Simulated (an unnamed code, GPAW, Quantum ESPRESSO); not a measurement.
**Bands by layer and vacuum level of the (111) face of fcc Al (9-atom slab)**

Aim: the bands that angle-resolved photoemission would see on the (111) face of fcc Al (9-atom slab), and the vacuum level.

From the literature, measured:
- Work function, clean Al(111): 4.24 eV (quoted literature experimental value). Quoted in “Microstructure, Corrosion and Mechanical Properties of TiC Particles/Al-5Mg Composite Fillers for Tungsten Arc Welding of 5083 Aluminum Alloy”, 2019, pmc:6766326.

Program: unnamed code, Quantum ESPRESSO 7.5 and GPAW 26.7.0. Level of theory: DFT, PBE, plane-wave PAW, default files, scalar-relativistic, in the first sound run; inputs show where later runs differ. Results are calculated unless marked as measured.

## (1) The starting structure

Symmetry: Fm-3m, No. 225, cubic system. Conventional cell: a = 4.050 Å, b = 4.050 Å, c = 4.050 Å, α = 90.00°, β = 90.00°, γ = 90.00°. Nearest to Al lie 12 Al at 2.86 Å.

## (2) The crystal that the slab is cut from

The crystal itself, as given and without relaxation, is the reference for what the surface changes.

File input.yaml:

```yaml
crystal:
  lattice:
    - [0.0, 2.024805, 2.024805]
    - [2.024805, 0.0, 2.024805]
    - [2.024805, 2.024805, 0.0]
  atoms:
    - { symbol: Al, position: [0.0, 0.0, 0.0] }
kpoints:
  mp_grid: { grid: [10, 10, 10] }
scf:
  occupations: { method: fermi_dirac, width: 0.05 }
  n_extra_bands: 4
hamiltonian:
  xc: pbe
  pseudopotentials: { kind: paw }
output:
  forces: true
  stress: true
```

Command:

```sh
> dft run input.yaml --threads 4 --pin off --max-ram 12288MiB --backend cpu --events-out ev --progress --plain --runs-dir out
```

Numbers of over 12 decimals in the logs are rounded to 6 here.

Output:

```text
scf.n_extra_bands = 4 over 2 filled bands (N_el = 3.0): the run solves 6 bands
Engine: dft, aarch64-unknown-linux-gnu
Pseudopotentials: kind: paw
Pseudopotential: Al, paw, valence charge 3, recommended cutoff 420 eV (normal), Al.paw
Functional definition: PBE
  parameter kappa = 0.804
  parameter beta = 0.066725
  exchange = pbe_x(kappa = kappa, mu = beta*pi^2/3)
  correlation = pbe_c(beta = beta)
Crystal: 1 atoms, lattice volume = 16.603 Å³
Basis set: ecut = 420 eV, 331 PW (Γ), exchange–correlation on 40×40×40 points (8 copies of the dense FFT grid, shifted against one another)
Bands: 6, of which v1, the nominal top of the filled ones, is band 2 counted from 1 (1 counted from 0)
Symmetry: 48 space group operations
Space group: Fm-3m (ITA 225), of the structure as read, at distance tolerance 2.6e-5 Å
k-points: 47 of 1000
Non-local potential: Al, projectors of the file, l = 0: 2, l = 1: 2, l = 2: 1
PAW form: soft (Blöchl's): semilocal exchange-correlation on the pseudo side does not see the compensation charge
PAW one-centre angular grid: Al, 110 points (default); XC on 64 Gauss nodes
Initial density: superposition of atomic densities (neutral atoms: chi_scale 0, normalization atom), corrected by the library's trained network
Initial wavefunctions: pseudopotential atomic-orbital guess
Functional: x = pbe(κ = 0.804, μ = 0.219515), c = pbe(β = 0.066725)
SCF iter   1: F=—  HF=-537.485706 eV  |F-HF|=—  |Δ(HF+E_count)|=         —  Δρ=7.25e-4  dr2=6.49e-5  ethr=1.77e-3  ⟨swp⟩=4.8  Hψ=2435  notcnv=0
preconditioner: auto → none  [metal: Δε(μ)=0.060 eV  Ē_g=13.113 eV  σ=0.050 eV  W_gap=0.27  n_scr=0 (ndim 8)  ℏωp=15.8 eV  f_vac=0.000  D(μ)=0.98/eV (n_scr^D=14)]
SCF iter   2: F=—  HF=-537.485745 eV  |F-HF|=—  |Δ(HF+E_count)|=   3.90e-5  Δρ=3.76e-4  dr2=1.78e-5  ethr=2.16e-6  ⟨swp⟩=1.7  Hψ=694  notcnv=0
SCF iter   3: F=—  HF=-537.485754 eV  |F-HF|=—  |Δ(HF+E_count)|=   8.46e-6  Δρ=2.51e-5  dr2=1.16e-7  ethr=5.94e-7  ⟨swp⟩=1.0  Hψ=263  notcnv=0
iter 4 did not close the SCF: its close was put off for the readings that it lacked (scf_convergence_deferred on its scf_iter line)
SCF iter   4: F=-537.485754 eV  HF=-537.485754 eV  |F-HF|=2.24e-9  |Δ(HF+E_count)|=   2.48e-8  Δρ=7.91e-6  dr2=1.06e-8  ethr=3.86e-9  ⟨swp⟩=1.1  Hψ=274  notcnv=0
iter 5 did not close the SCF: its close was put off for the readings that it lacked (scf_convergence_deferred on its scf_iter line)
SCF iter   5: F=-537.485754 eV  HF=-537.485754 eV  |F-HF|=7.50e-12  |Δ(HF+E_count)|=   1.95e-9  Δρ=5.53e-7  dr2=3.34e-11  ethr=3.53e-10  ⟨swp⟩=1.0  Hψ=263  notcnv=0
SCF iter   6: F=-537.485754 eV  HF=-537.485754 eV  |F-HF|=1.02e-12  |Δ(HF+E_count)|=  1.14e-11  Δρ=1.33e-7  dr2=3.24e-12  ethr=1.11e-12  ⟨swp⟩=1.0  Hψ=687  notcnv=0
SCF 1 converged in 6 iterations: F = -537.485754 eV  dr2 = 3.24e-12
  greatest PAW one-centre occupation: 0.446 electrons in one spin orbital (limit 2), on the Al atom at site 0 (counted from 0), in its partial waves of l = 0
SCF converged after 6 iterations
Free energy (F): -537.485754 eV
Harris-Foulkes:  -537.485754 eV  (|F-HF|=1.02e-12)
Internal energy: -537.478425 eV  (E = F + TS)
E sigma→0 (E₀):  -537.482090 eV
Entropy (-TS):   -0.007329 eV (-7.329 meV/atom)
Fermi energy:    8.009661 eV
--- Per-component energies (eV) ---
  E_band       = 10.447135
  E_kinetic    = 22.686279
  E_local      = 9.816219  (includes V_loc(G=0)·N_el)
  E_nonlocal   = 10.289114
  E_hartree    = 0.099949
  E_xc         = -39.687416
  E_vxc        = -28.899453  (∫ρ·V_xc dr)
  E_paw        = -467.319516  (= ΣΔE_a)
  E_vpaw       = -3.644920  (= ΣTr[D̂ρ^β])
  E_aug_tail   = -0.000002  (compensation charges beyond the density's cutoff)
  E_ewald      = -73.363052
  E_smearing   = -0.007329  (= −TS)
  E_closure    = 0.000000  (closes the sum)
  Σ components = -537.485754   (vs F -537.485754, Δ=0.00e0)
--- Forces (eV/Å), atoms counted from 1 ---
  atom   1  Al    -0.00000000    -0.00000000     0.00000000
  max |Σ_I F_I| component: 1.85e-32 eV/Å
--- Stress (GPa, compression-positive) ---
       -0.535871       0.000000       0.000000
        0.000000      -0.535871       0.000000
        0.000000       0.000000      -0.535871
  P = ⅓ Tr σ = -0.5359 GPa (-5.359 kbar)
```

The job ended after 0.76 s (4 threads of Arm Neoverse V1, shared host; peak memory 0.24 GiB).

Numbers from this step:

```yaml
free_energy: -537.4858 eV
energy_at_zero_smearing: -537.4821 eV
smearing_term_ts: 0.007329 eV
fermi_energy: 8.010 eV
symmetry_operations: 48
pressure: -0.5359 GPa
```

The run ends at a pressure of -0.54 GPa.

## (3) Relaxation

System of this step: Al. The cell holds 9 atoms: 9 Al. Cell: a = 2.864 Å, b = 2.864 Å, c = 34.704 Å, α = 90.0°, β = 90.0°, γ = 60.0°. It derives from Al. How the cell was made: stoichiometric; both faces alike. Regions: L1, 1 atom (1 Al); L2, 1 atom (1 Al); L3, 1 atom (1 Al); mid, 1 atom (1 Al); rest, 5 atoms (5 Al). Vacuum lies along c.

Levels and vacuum steps follow bond lengths, so the atoms are relaxed first. 3 atoms are held to stand for the bulk.

File input.yaml:

```yaml
crystal:
  lattice:
    - [2.8635066922, 0.0, 0.0]
    - [1.4317533461, 2.4798695393, 0.0]
    - [0.0, 0.0, 34.7043473889]
  atoms:
    - { symbol: Al, position: [0.0, 0.0, 0.76948133] }
    - { symbol: Al, position: [0.333333333, 0.333333333, 0.702110998] }
    - { symbol: Al, position: [0.666666667, 0.666666667, 0.634740665] }
    - { symbol: Al, position: [0.0, 0.0, 0.567370333] }
    - { symbol: Al, position: [0.333333333, 0.333333333, 0.5] }
    - { symbol: Al, position: [0.666666667, 0.666666667, 0.432629667] }
    - { symbol: Al, position: [0.0, 0.0, 0.365259335] }
    - { symbol: Al, position: [0.333333333, 0.333333333, 0.297889002] }
    - { symbol: Al, position: [0.666666667, 0.666666667, 0.23051867] }
kpoints:
  mp_grid: { grid: [12, 12, 1] }
scf:
  occupations: { method: fermi_dirac, width: 0.05 }
  n_extra_bands: 9
hamiltonian:
  xc: pbe
  pseudopotentials: { kind: paw }
output:
  forces: true
  write_potential: true
  volumetric_format: []
relax:
  f_tol: 0.03
  max_steps: 45
  constraints: [{ sites: [3, 4, 5] }]
```

Output:

```text
[...]
Crystal: 9 atoms, lattice volume = 246.440 Å³
Basis set: ecut = 420 eV, 4831 PW (Γ), exchange–correlation on 40×40×480 points (8 copies of the dense FFT grid, shifted against one another)
Bands: 23, of which v1, the nominal top of the filled ones, is band 14 counted from 1 (13 counted from 0)
Symmetry: 12 space group operations
[...]
k-points: 19 of 144
[...]
SCF iter   1: F=—  HF=-4836.833742 eV  |F-HF|=—  |Δ(HF+E_count)|=         —  Δρ=1.28e-3  dr2=6.23e-2  ethr=1.77e-3  ⟨swp⟩=11.7  Hψ=3226  notcnv=0  defer=4
[...]
SCF iter   6: F=-4836.830693 eV  HF=-4836.830693 eV  |F-HF|=3.34e-9  |Δ(HF+E_count)|=   1.99e-7  Δρ=2.16e-6  dr2=3.51e-8  ethr=3.53e-9  ⟨swp⟩=9.6  Hψ=3178  notcnv=0
SCF 1 converged in 6 iterations: F = -4836.830693 eV  dr2 = 3.51e-8
[...]
relax step   1: F+E_penalty+E_count = -4836.83069283 eV  Δ(F+E_penalty+E_count) = +0.000e0 eV  max|allowed force component| = 1.171e-1 eV/Å  Δτ_max = 0.0000 Å  (6 SCF iters, dr2 threshold 2.25e-5 eV, accepted)
[...]
iter 1 solved again at ethr=3.92e-4 eV; its pass at ethr=3.10e-3 eV (dr2=1.06e-1 eV) is discarded
[...]
SCF iter   7: F=-4836.835737 eV  HF=-4836.835737 eV  |F-HF|=2.10e-9  |Δ(HF+E_count)|=   1.35e-8  Δρ=7.51e-7  dr2=8.17e-9  ethr=3.70e-10  ⟨swp⟩=10.1  Hψ=2760  notcnv=0
SCF 2 converged in 7 iterations: F = -4836.835737 eV  dr2 = 8.17e-9
relax step   2: F+E_penalty+E_count = -4836.83573736 eV  Δ(F+E_penalty+E_count) = -5.045e-3 eV  max|allowed force component| = 3.547e-2 eV/Å  Δτ_max = 0.0620 Å  (7 SCF iters, accepted)
SCF iter   1: F=—  HF=-4836.836177 eV  |F-HF|=—  |Δ(HF+E_count)|=         —  Δρ=2.53e-4  dr2=7.33e-4  ethr=9.78e-5  ⟨swp⟩=2.9  Hψ=1100  notcnv=0  defer=41
[...]
SCF iter   5: F=-4836.836085 eV  HF=-4836.836085 eV  |F-HF|=1.63e-8  |Δ(HF+E_count)|=   5.11e-8  Δρ=1.37e-6  dr2=3.06e-8  ethr=3.70e-10  ⟨swp⟩=10.9  Hψ=2948  notcnv=0
SCF 3 converged in 5 iterations: F = -4836.836085 eV  dr2 = 3.06e-8
relax step   3: F+E_penalty+E_count = -4836.83608544 eV  Δ(F+E_penalty+E_count) = -3.481e-4 eV  max|allowed force component| = 2.706e-3 eV/Å  Δτ_max = 0.0122 Å  (5 SCF iters, accepted)
NSCF: frozen V_eff on 19 k-points
the search or the solves at the SCF's close seem to have found levels that the self-consistency loop had missed (the run counts 2). By its estimate they hold under 1e-12 electrons; where the run keeps them, the occupations were computed again with them
SCF converged after 5 iterations
Free energy (F): -4836.836085 eV
[...]
Internal energy: -4836.799787 eV  (E = F + TS)
E sigma→0 (E₀):  -4836.817936 eV
Entropy (-TS):   -0.036298 eV (-4.033 meV/atom)
Fermi energy:    3.191357 eV
[...]
--- Forces (eV/Å), atoms counted from 1 ---
  atom   1  Al     0.00000000     0.00000000     0.00052877
  atom   2  Al    -0.00000000     0.00000000     0.00158004
  atom   3  Al     0.00000000    -0.00000000    -0.00270566
  atom   4  Al    -0.00000000    -0.00000000    -0.06905280
  atom   5  Al    -0.00000000     0.00000000     0.00000000
  atom   6  Al     0.00000000     0.00000000     0.06905280
  atom   7  Al    -0.00000000     0.00000000     0.00270566
  atom   8  Al     0.00000000    -0.00000000    -0.00158004
  atom   9  Al    -0.00000000    -0.00000000    -0.00052877
  max |Σ_I F_I| component: 2.93e-18 eV/Å
--- Band table (eV; the first three rows and the last of 19) ---
  k-point 0: bands = [... 10 lower, 0.7552, 2.2625, 3.7565, 5.2005, 6.3546, 7.1240, 7.3605, 8.5563, ... 5 higher]
  k-point 1: bands = [... 10 lower, 0.9116, 2.4169, 3.9082, 5.3503, 6.5091, 7.2818, 7.5198, 8.7052, ... 5 higher]
  k-point 2: bands = [... 10 lower, 1.3776, 2.8735, 4.3504, 5.7716, 6.9250, 7.6784, 7.9438, 8.3074, ... 5 higher]
  k-point 18: bands = [... 10 lower, 1.1054, 1.1054, 1.5054, 1.6877, 1.6877, 1.9757, 2.5742, 2.5742, ... 5 higher]
--- Relaxed structure (3 steps of the walk, 3 accepted, 0 SCFs on fresh bases) ---
  F+E_penalty+E_count = -4836.83608544 eV   max|allowed force component| = 2.706e-3 eV/Å
  atoms:
    - { symbol: Al, position: [-2.699679663606842e-18, 0, 0.767744] }
    - { symbol: Al, position: [0.333333, 0.333333, 0.700272] }
    - { symbol: Al, position: [0.666667, 0.666667, 0.634143] }
    - { symbol: Al, position: [0.0, 0.0, 0.567370] }
    - { symbol: Al, position: [0.333333, 0.333333, 0.5] }
    - { symbol: Al, position: [0.666667, 0.666667, 0.432629667] }
    - { symbol: Al, position: [9.288141598358958e-19, 0, 0.365857] }
    - { symbol: Al, position: [0.333333, 0.333333, 0.299728] }
    - { symbol: Al, position: [0.666667, 0.666667, 0.232256] }
```

Run time: 5.3 s. Hardware: 4 threads; peak memory 0.55 GiB.

Relaxation path:

```csv
step,energy less that of the first step (eV),largest force component (eV/Å)
1,0.0000,0.1171
2,-0.0050,0.0355
3,-0.0054,0.0027
```

The run keeps the 12 symmetry operations that it works with, so distortions that break them were not tested.

The atoms that moved most (Å):

```csv
atom,dx,dy,dz,length
Al2,0.000,0.000,-0.064,0.064
Al8,0.000,0.000,0.064,0.064
Al9,0.000,0.000,0.060,0.060
Al1,0.000,0.000,-0.060,0.060
Al3,0.000,0.000,-0.021,0.021
Al7,0.000,0.000,0.021,0.021
```

Final coordinates:

```cif
data_structure
_symmetry_space_group_name_H-M 'P 1'
_symmetry_Int_Tables_number 1
_cell_length_a 2.8635
_cell_length_b 2.8635
_cell_length_c 34.7043
_cell_angle_alpha 90.000
_cell_angle_beta 90.000
_cell_angle_gamma 60.000
_cell_volume 246.44
loop_
_atom_site_label
_atom_site_type_symbol
_atom_site_fract_x
_atom_site_fract_y
_atom_site_fract_z
_atom_site_occupancy
Al1 Al 0.00000 0.00000 0.76774 1
Al2 Al 0.33333 0.33333 0.70027 1
Al3 Al 0.66667 0.66667 0.63414 1
Al4 Al 0.00000 0.00000 0.56737 1
Al5 Al 0.33333 0.33333 0.50000 1
Al6 Al 0.66667 0.66667 0.43263 1
Al7 Al 0.00000 0.00000 0.36586 1
Al8 Al 0.33333 0.33333 0.29973 1
Al9 Al 0.66667 0.66667 0.23226 1
```

Numbers from this step:

- free energy: -4836.8361 eV
- energy at zero smearing: -4836.8179 eV
- smearing term TS: 0.03630 eV
- Fermi energy: 3.191 eV
- symmetry operations: 12
- work function, upper face: 4.038 eV
- work function, lower face: 4.038 eV

The relaxation ends 0.6 meV an atom lower, with a largest force component of 0.0027 eV/Å on the free atoms.

## (4) Layer-resolved bands, DOS and potential

The main run: bands along the zone's path, each state's share in the top and middle regions, the DOS and the planar potential.

File input.yaml:

```yaml
crystal:
  lattice:
    - [2.8635066922, 0.0, 0.0]
    - [1.4317533461, 2.4798695393, 0.0]
    - [0.0, 0.0, 34.7043473889]
  atoms:
    - { symbol: Al, position: [0.0, 0.0, 0.7677437414] }
    - { symbol: Al, position: [0.3333333333, 0.3333333333, 0.7002717582] }
    - { symbol: Al, position: [0.6666666667, 0.6666666667, 0.6341428545] }
    - { symbol: Al, position: [0.0, 0.0, 0.567370333] }
    - { symbol: Al, position: [0.3333333333, 0.3333333333, 0.5] }
    - { symbol: Al, position: [0.6666666667, 0.6666666667, 0.432629667] }
    - { symbol: Al, position: [0.0, 0.0, 0.3658571455] }
    - { symbol: Al, position: [0.3333333333, 0.3333333333, 0.2997282418] }
    - { symbol: Al, position: [0.6666666667, 0.6666666667, 0.2322562586] }
kpoints:
  mp_grid: { grid: [18, 18, 1] }
scf:
  occupations: { method: fermi_dirac, width: 0.05 }
  n_extra_bands: 10
hamiltonian:
  xc: pbe
  pseudopotentials: { kind: paw }
output:
  forces: true
  write_potential: true
  volumetric_format: []
  efg: { contact_densities: true }
  dos:
    projected: true
    de: 0.05
    e_range: [-30, 12]
    method: { smearing: { sigma: 0.15, scheme: gaussian } }
  eigenstates:
    kpoints:
      - [-0.33333333, 0.33333333, 0.0]
      - [-0.36666667, 0.31666667, 0.0]
      - [-0.4, 0.3, 0.0]
      - [-0.43333333, 0.28333333, 0.0]
      - [-0.46666667, 0.26666667, 0.0]
      - [0.5, 0.25, 0.0]
      # [... 40 more points ...]
      - [-0.36666667, 0.26666667, 0.0]
      - [-0.35, 0.3, 0.0]
    e_range: [-8.0, 4.0]
    unfold:
      supercell_matrix: [[1, 0, 0], [0, 1, 0], [0, 0, 1]]
      layers:
        axis: 3
        edges: [0.116997, 0.332792, 0.399463, 0.600537, 0.667207, 0.883003]
```

Output:

```text
[...]
Crystal: 9 atoms, lattice volume = 246.440 Å³
Basis set: ecut = 420 eV, 4831 PW (Γ), exchange–correlation on 40×40×480 points (8 copies of the dense FFT grid, shifted against one another)
Bands: 24, of which v1, the nominal top of the filled ones, is band 14 counted from 1 (13 counted from 0)
Symmetry: 12 space group operations
[...]
k-points: 37 of 324
[...]
SCF iter   1: F=—  HF=-4836.816895 eV  |F-HF|=—  |Δ(HF+E_count)|=         —  Δρ=1.01e-3  dr2=3.66e-2  ethr=1.77e-3  ⟨swp⟩=10.9  Hψ=6551  notcnv=0  defer=18
[...]
SCF iter   6: F=-4836.816124 eV  HF=-4836.816124 eV  |F-HF|=6.23e-9  |Δ(HF+E_count)|=   5.17e-8  Δρ=6.96e-7  dr2=1.63e-9  ethr=1.53e-10  ⟨swp⟩=20.8  Hψ=7940  notcnv=0
SCF 1 converged in 6 iterations: F = -4836.816124 eV  dr2 = 1.63e-9
[...]
SCF converged after 6 iterations
Free energy (F): -4836.816124 eV
[...]
Internal energy: -4836.788106 eV  (E = F + TS)
E sigma→0 (E₀):  -4836.802115 eV
Entropy (-TS):   -0.028018 eV (-3.113 meV/atom)
Fermi energy:    3.183057 eV
[...]
--- Forces (eV/Å), atoms counted from 1 ---
  atom   1  Al    -0.00000000     0.00000000     0.02661394
  atom   2  Al     0.00000000     0.00000000     0.03492372
  atom   3  Al     0.00000000    -0.00000000    -0.01667192
  atom   4  Al    -0.00000000    -0.00000000    -0.06339103
  atom   5  Al    -0.00000000    -0.00000000     0.00000000
  atom   6  Al     0.00000000     0.00000000     0.06339103
  atom   7  Al     0.00000000     0.00000000     0.01667192
  atom   8  Al     0.00000000    -0.00000000    -0.03492372
  atom   9  Al     0.00000000    -0.00000000    -0.02661394
  max |Σ_I F_I| component: 7.08e-18 eV/Å
--- PAW observables at the nuclei: V_zz in 10²¹ V/m², potentials from the cell's mean, atoms counted from 1 ---
  atom   1  Al V_zz =    +1.229437   η = 0.0000   by run symmetry: allowed
            electrostatic potential = -1223.890482 V   contact ρ = 10088.747992 e/Å³
  atom   2  Al V_zz =    -0.462458   η = 0.0000   by run symmetry: allowed
            electrostatic potential = -1224.038606 V   contact ρ = 10086.914853 e/Å³
  atom   3  Al V_zz =    -0.182008   η = 0.0000   by run symmetry: allowed
            electrostatic potential = -1224.032541 V   contact ρ = 10086.850408 e/Å³
  atom   4  Al V_zz =    +0.042896   η = 0.0000   by run symmetry: allowed
            electrostatic potential = -1224.004711 V   contact ρ = 10086.926162 e/Å³
  atom   5  Al V_zz =    +0.107593   η = 0.0000   by run symmetry: allowed
            electrostatic potential = -1223.993969 V   contact ρ = 10086.867764 e/Å³
  atom   6  Al V_zz =    +0.042896   η = 0.0000   by run symmetry: allowed
            electrostatic potential = -1224.004711 V   contact ρ = 10086.926162 e/Å³
  atom   7  Al V_zz =    -0.182008   η = 0.0000   by run symmetry: allowed
            electrostatic potential = -1224.032541 V   contact ρ = 10086.850408 e/Å³
  atom   8  Al V_zz =    -0.462458   η = 0.0000   by run symmetry: allowed
            electrostatic potential = -1224.038606 V   contact ρ = 10086.914853 e/Å³
  atom   9  Al V_zz =    +1.229437   η = 0.0000   by run symmetry: allowed
            electrostatic potential = -1223.890482 V   contact ρ = 10088.747992 e/Å³
--- Band table (eV; the first three rows and the last of 37) ---
  k-point 0: bands = [... 10 lower, 0.7380, 2.2467, 3.7431, 5.1922, 6.3601, 7.1367, 7.3791, 8.5680, ... 6 higher]
  k-point 1: bands = [... 10 lower, 0.8076, 2.3154, 3.8107, 5.2590, 6.4290, 7.2071, 7.4502, 8.6352, ... 6 higher]
  k-point 2: bands = [... 10 lower, 1.0157, 2.5205, 4.0116, 5.4561, 6.6314, 7.4143, 7.6600, 8.8212, ... 6 higher]
  k-point 36: bands = [... 10 lower, 1.0825, 1.0825, 1.4905, 1.6694, 1.6694, 1.9524, 2.5589, 2.5589, ... 6 higher]
```

Run time: 8.8 s. Hardware: 4 threads; peak memory 0.66 GiB; 34 s of CPU time.

This step gave:

```
free energy                                    : -4836.8161 eV
energy at zero smearing                        : -4836.8021 eV
smearing term TS                               : 0.02802 eV
Fermi energy                                   : 3.183 eV
zero of energy                                 : Fermi level
share of occupied states in no projected shell : 0.0152 of the occupied states in the window
DOS at the Fermi level                         : 3.368 states/eV/cell
work function, upper face                      : 4.080 eV
work function, lower face                      : 4.080 eV
```

A(k,E), total over k along the path and E. Zero: Fermi level.

Values in eV⁻¹, 12 rows by 16 columns, each cell a mean:
```
2.81 3.08 3.86 1.06 0.82 0.69 0.40 0.50 0.91 1.10 2.13 1.65 1.71 1.96 2.53 2.96
2.43 3.43 3.23 0.86 0.56 0.60 0.91 0.79 0.41 0.96 2.17 1.80 1.71 1.34 2.78 2.30
2.51 3.54 2.09 0.76 0.75 0.76 0.43 0.57 0.92 0.56 1.92 2.29 1.85 2.14 3.00 2.61
3.66 4.55 1.17 0.68 0.61 0.52 0.86 0.71 0.40 0.85 1.43 2.10 1.88 1.96 2.37 3.79
5.52 2.88 0.94 0.79 0.70 0.82 0.48 0.64 0.92 0.56 1.18 2.24 1.78 1.71 2.12 4.81
5.42 1.36 0.92 0.89 0.70 0.48 0.81 0.66 0.44 0.89 0.92 2.46 2.17 2.27 2.99 5.05
3.01 1.31 0.97 0.83 0.81 0.92 0.63 0.78 0.93 0.86 0.86 1.94 3.06 3.19 3.63 4.52
1.48 1.48 1.02 0.83 0.90 0.66 0.75 0.65 0.86 0.76 0.93 1.40 3.74 4.00 4.45 1.20
0.55 1.94 1.15 0.91 0.75 0.87 1.02 0.99 0.65 0.89 1.01 1.40 3.55 3.73 1.20 0.26
0.16 1.69 1.36 1.04 0.84 0.89 0.58 0.72 0.96 0.88 1.13 1.70 1.26 0.50 0.24 0.13
0.08 0.94 1.70 1.14 0.98 0.68 0.85 0.72 0.86 1.01 1.30 1.93 0.33 0.17 0.11 0.08
0.06 0.22 1.88 1.26 1.00 0.88 0.98 0.95 0.90 1.03 1.56 1.21 0.11 0.09 0.07 0.06
```
Columns: k along the path (Å⁻¹) from 0 to 3.46; rows upwards: E (eV) from -7.7 to 1.50.

(Continued in part 2 of 8.)

[Logs are printed without paths, hosts, clocks, repeated set-up lines and the standing remarks that a program may print on its own settings, such as how far it seeks lower states.]

[Hosts, paths, dates, database ids (printed as entryN), source tags and the programs' standing remarks are cut or masked in the printed files.]

[Maps of the electrostatic potential energy from the unnamed code leave out the sawtooth potential of an applied field or a dipole correction, so their vacuum need not be flat; work functions include it.]
